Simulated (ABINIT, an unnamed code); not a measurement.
ZnCl2 (P4_2/nmc), treated twice.

The database entry behind the starting cell has ideal inner coordinates that were not refined, so it need not match the best structure at ambient conditions.

The structure is tetragonal, space group P4_2/nmc (No. 137). The conventional cell has a = 3.700 Å, b = 3.700 Å, c = 10.670 Å, α = 90.00°, β = 90.00°, γ = 90.00°. Nearest to Zn lie 4 Cl at 2.28 Å. Cl has 2 Zn at 2.28 Å nearest. Farther neighbours and most contacts between anions are not listed.

```cif
data_structure
_symmetry_space_group_name_H-M 'P 1'
_symmetry_Int_Tables_number 1
_cell_length_a 3.7000
_cell_length_b 3.7000
_cell_length_c 10.6700
_cell_angle_alpha 90.000
_cell_angle_beta 90.000
_cell_angle_gamma 90.000
_cell_volume 146.07
loop_
_atom_site_label
_atom_site_type_symbol
_atom_site_fract_x
_atom_site_fract_y
_atom_site_fract_z
_atom_site_occupancy
Zn1 Zn 0.00000 0.00000 0.00000 1
Zn2 Zn 0.50000 0.50000 0.50000 1
Cl3 Cl 0.00000 0.50000 0.12500 1
Cl4 Cl 0.00000 0.50000 0.62500 1
Cl5 Cl 0.50000 0.00000 0.37500 1
Cl6 Cl 0.50000 0.00000 0.87500 1
```

The cell and positions come from the Crystallography Open Database and are kept as given unless a step says otherwise.

The first (ABINIT, G0W0 on LDA, norm-conserving files, 4×4×1 mesh, 211 bands, screening to 141.5 eV, Godby-Needs plasmon pole) moved the gap on the mesh from 3.51 eV to 6.20 eV.

**Question.** What gap does the second give (ABINIT, G0W0 on LDA, norm-conserving files, 4×4×1 mesh, 211 bands, screening to 141.5 eV, Engel-Farid plasmon pole)?

6.23 eV, that is +0.02 eV from the first. These two treatments agree here; that need not hold for other pole counts or grids.

In the G0W0 run levels were corrected at 1 k point alone, so a gap called «on the mesh» is the least over those, and an edge elsewhere would be missed.

The 4×4×1 mesh is coarse for this cell, which bears on the long-range parts of exchange and screening.

Wall times in the study that this comes from, which may hold more runs than are used here (ABINIT, LDA, ZnCl2, 6 atoms, cutoff 30 Ha), all on 4 MPI ranks of Intel Xeon Platinum 8259CL at 2.50GHz (Skylake/Cascade Lake), shared host:

| run | k-mesh | bands | screening cutoff | frequencies | runs | wall time |
| --- | --- | --- | --- | --- | --- | --- |
| SCF | 6×6×2 | – | – | – | 1 | 3.7 min |
| states at fixed density | 4×4×1 | 516 | – | – | 1 | 27 min |
| screening | 4×4×1 | 211 | 5.2 Ha | plasmon pole | 1 | 12 min |
| G0W0 self-energy | 4×4×1 | 211 | 5.2 Ha | plasmon pole | 2 | 52 to 53 s each |

Each time is that of one step. Some steps read the files of earlier runs, which need not all be listed here.

[Paths, hosts, dates, memory and timing lines, banners, echoed tables and standing remarks are left out of the program output.]

[Logs are printed without paths, hosts, clocks, repeated set-up lines and the standing remarks that a program may print on its own settings, such as how far it seeks lower states.]

[Runs of the session that timed out or met a known fault of the program may be left out.]

[Hosts, paths, dates, database ids (printed as entryN), source tags and the programs' standing remarks are cut or masked in the printed files.]

[G0W0 gaps are taken among the corrected bands and points alone; a level outside them can change the order at an edge.]

[Where the unnamed code stands beside ABINIT at settings called matched, ABINIT's density can come from a denser mesh and the files from another edition; pairs whose starting gaps differed by over 0.03 eV were left out, so agreement reads better than it is.]
